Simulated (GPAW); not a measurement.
# GaS: changed settings of a GW run in GPAW

What do changed inputs do to GW on GaS?

Main program and level: GPAW 26.7.0; LDA and many-body steps on it, plane waves.

## (1) Starting point

The cell holds 4 atoms: 2 Ga and 2 S. Its edges and angles: a = 3.585 Å, b = 3.585 Å, c = 15.700 Å, α = 90.0°, β = 90.0°, γ = 120.0°. It derives from GaS. Vacuum lies along c.

Structure file:

```xyz
4
Lattice="3.5850 0.0000 0.0000 -1.7925 3.1047 0.0000 0.0000 0.0000 15.7000" Properties=species:S:1:pos:R:3
Ga    1.7925    1.0349    6.6100
Ga    1.7925    1.0349    9.0900
S     0.0000    2.0698    5.5250
S     0.0000    2.0698   10.1750
```

## (2) Base

This step: GPAW 26.7.0; G0W0 on LDA, plane waves, PAW.

Now the one-shot GW correction: screening in the RPA, then the self-energy of the levels asked for.

Contents of run.py:

```python
import json
import numpy as np
from gpaw.mpi import world
from gpaw.response.g0w0 import G0W0

gw = G0W0('full.gpw',
    filename='gw',
    kpts=[0, 3, 18],
    bands=(7, 11),
    ecut=24,
    nbands=46,
    truncation='2D',
    integrate_gamma='sphere',
    q0_correction=True,
    frequencies={'type': 'nonlinear', 'domega0': 0.15, 'omega2': 15.0},
    eta=0.1,
    nblocksmax=True)
gw.calculate()
res = {mode: {k: v for k, v in r.items() if k != 'sigma_eskwn'}
       for mode, r in gw.all_results.items()}

if world.rank == 0:
    with open('result.json', 'w') as f:
        json.dump(res, f, default=lambda x: x.tolist())
```

On the command line:

```
mpirun -n 4 gpaw python run.py
```

Numbers of over 12 decimals in the logs are rounded to 6 here.

Output:

```text
Using integrator: PointIntegrator
NonLinearFrequencyDescriptor(from 0.000 to 35.201 eV, 120 points)
Nonperiodic BCs:  [False False  True]
Using integrator: PointIntegrator
NonLinearFrequencyDescriptor(from 0.000 to 35.201 eV, 120 points)
Nonperiodic BCs:  [False False  True]
Applying analytical 2D correction to W:
    Evaluating Gamma point contribution to W on a 15x15x1 grid
  ___  _ _ _
 |   || | | |
 | | || | | |
 |__ ||_____|
 |___|

BZ k-points: Symmetries present (total): 12

  [... matrices ...]
144 k-points: 12 x 12 x 1 Monkhorst-Pack grid + [1/24,1/24,0.000000]
19 k-points in the irreducible part of the Brillouin zone
       k-points in crystal coordinates                weights
   0:    -0.00000000   -0.00000000    0.00000000          1/144
   1:     0.08333333   -0.00000000    0.00000000          6/144
   2:     0.16666667   -0.08333333    0.00000000          6/144
   3:     0.16666667   -0.00000000    0.00000000          6/144
   4:     0.25000000   -0.08333333    0.00000000         12/144
   5:     0.25000000   -0.00000000    0.00000000          6/144
   6:     0.33333333   -0.16666667    0.00000000          6/144
   7:     0.33333333   -0.08333333    0.00000000         12/144
   8:     0.33333333   -0.00000000    0.00000000          6/144
   9:     0.33333333    0.33333333    0.00000000          2/144
          ...
  18:     0.50000000    0.50000000    0.00000000          3/144

Distributing spins, k-points and bands (1 x 3 x 4) over 1 process
Number of blocks: 4

Quasi particle states:
k-points (IBZ indices): [0, 3, 18]
Band range: (7, 11)
  [... matrices ...]
Computational parameters:
Plane wave cut-off: 24 eV
Number of bands: 46
Coulomb cutoff: 2D
Broadening: 0.1 eV

fxc modes: GW
Kernel: RPA
Using full-frequency real axis integration
Summing all q:

Calculating screened Coulomb potential
2D Coulomb truncation
NonLinearFrequencyDescriptor(from 0.000 to 35.201 eV, 120 points)
Removing empty qpoint cache files...

Calculating chi0 body with:
    Ground state adapter containing:
    Number of spins: 1
    Number of kpoints: 144
    Number of irreducible kpoints: 19
    Number of completely occupied states: 9
    Number of partially occupied states: 9
    Occupied states memory: 3.5595703125 M / cpu

    Linear response parametrization:
    q_c: [-2.0816681711721685e-17, -2.0816681711721685e-17, 0.0]
    Number of frequency points: 120
    Planewave cutoff: 24.0
    Number of bands: 46
    Number of planewaves: 55
    Broadening (eta): 0.1
    comm.size: 4
    kncomm.size: 1
    blockcomm.size: 4

    Memory estimate of potentially large arrays:
        chi0_wGG: 1.384735 M / cpu
Integrating chi0 body.

Symmetries of q_c:
    Direct symmetries (Uq -> q): 12
    Indirect symmetries (TUq -> q): 12
In total 24 allowed symmetries.

  [... matrices ...]
19 groups of equivalent kpoints. 86.805556% reduction.

Integral kind: spectral function
Integrating chi0 head and wings.

Symmetries of q_c:
    Direct symmetries (Uq -> q): 12
    Indirect symmetries (TUq -> q): 12
In total 24 allowed symmetries.

  [... matrices ...]
19 groups of equivalent kpoints. 86.805556% reduction.

Integral kind: spectral function wings

Calculating chi0 body with:
    Ground state adapter containing:
    Number of spins: 1
    Number of kpoints: 144
    Number of irreducible kpoints: 19
    Number of completely occupied states: 9
    Number of partially occupied states: 9
[... the further q-points ...]

Results:
f:      Occupation numbers
eps:     KS-eigenvalues [eV]
vxc:     KS vxc [eV]
exx:     Exact exchange [eV]
sigma:   Self-energies [eV]
dsigma:  Self-energy derivatives
Z:       Renormalization factors
qp:      QP-energies [eV]

k-point 0 (0): (-0.000, -0.000, 0.000)                GW
band       f     eps     vxc     exx   sigma  dsigma       Z      qp
                                                                   GW
   7   1.000  -2.283 -16.276 -18.574   2.362  -0.298   0.770  -2.233
   8   1.000  -1.644 -13.868 -15.924   1.901  -0.294   0.773  -1.765
   9   0.000   0.915 -14.786 -10.226  -2.258  -0.247   0.802   2.762
  10   0.000   1.963 -13.826  -8.895  -2.581  -0.247   0.802   3.846

k-point 1 (3): (0.167, -0.000, 0.000)                GW
band       f     eps     vxc     exx   sigma  dsigma       Z      qp
                                                                   GW
   7   1.000  -2.647 -15.937 -18.374   2.445  -0.305   0.766  -2.641
   8   1.000  -1.516 -14.218 -16.243   1.946  -0.289   0.776  -1.577
[...]
k-point 2 (18): (0.500, 0.500, 0.000)                GW
band       f     eps     vxc     exx   sigma  dsigma       Z      qp
                                                                   GW
[...]
8   1.000  -2.712 -13.434 -15.585   2.038  -0.306   0.766  -2.799
   9   0.000   0.915 -12.139  -8.011  -2.380  -0.253   0.798   2.310
  10   0.000   1.099 -14.194  -9.550  -2.249  -0.256   0.796   3.006
```

The job ended after 2.4 min (4 MPI ranks of Arm Neoverse V2, shared host; peak memory 2.3 GiB; 9.5 min of CPU time).

This step gave:

```yaml
g0w0_gap_on_the_points_computed: 3.887 eV
least_direct_g0w0_gap_on_the_computed_points: 4.526 eV
z_at_the_valence_top: 0.7758
z_at_the_conduction_bottom: 0.7982
starting_gap_on_the_mesh: 2.431 eV
k_of_the_valence_top: 0.1667, 0, 0
k_of_the_conduction_bottom: 0.5, 0.5, 0
```

The gap on the mesh goes from 2.43 eV to 3.89 eV, a correction of +1.46 eV.

## (3) Correction for sheets without truncation

Changes to run.py since step 2:

```diff
@@ -9,5 +9,4 @@
     bands=(7, 11),
-    ecut=24,
-    nbands=46,
-    truncation='2D',
+    ecut=32,
+    nbands=71,
     integrate_gamma='sphere',
```

On the command line:

```
mpirun -n 4 gpaw python run.py
```

Output:

```text
Using integrator: PointIntegrator
NonLinearFrequencyDescriptor(from 0.000 to 42.251 eV, 131 points)
Nonperiodic BCs:  [False False  True]
Using integrator: PointIntegrator
NonLinearFrequencyDescriptor(from 0.000 to 42.251 eV, 131 points)
Nonperiodic BCs:  [False False  True]

--- the script ended with ---
AssertionError
```

Wall time 12 s (4 MPI ranks); peak memory 0.86 GiB.

The run stopped with an error after 12 s.

The fault put into this input: correction for sheets without truncation.

## (4) The runs together

Times are wall times on 4 MPI ranks of Arm Neoverse V2, shared host, good to a factor of about two.

```tsv
run	mesh	bands	screening cutoff (eV)	DFT gap (eV)	gap on the mesh (eV)	direct (eV)	time
base	12×12×1	46	24	2.431	3.887	4.526	2.4 min
```

## (5) What came out

```
base         : 3.887 eV
known limits : not at the basis limit; no spin-orbit coupling
```

Bands and cutoff are finite, so the gap is not at the basis limit. The miss can reach some tenths of an eV and take either sign; the mesh is an error of its own. These stock PAW sets were not made for GW; the filled d or f shell of Ga lies in the frozen core, which bears on start and correction. In the G0W0 run levels were corrected at 3 k points alone, so a gap called «on the mesh» is the least over those, and an edge elsewhere would be missed. Mesh or cutoff lie under what a gap needs, so these runs test behaviour and cost; their gaps are not to be quoted. The many-body steps are scalar-relativistic: spin-orbit coupling is not in them.

[Paths, hosts, dates, memory and timing lines, banners, echoed tables and standing remarks are left out of the program output.]

[Logs are printed without paths, hosts, clocks, repeated set-up lines and the standing remarks that a program may print on its own settings, such as how far it seeks lower states.]

[Runs of the session that timed out or met a known fault of the program may be left out.]

[Hosts, paths, dates, database ids (printed as entryN), source tags and the programs' standing remarks are cut or masked in the printed files.]
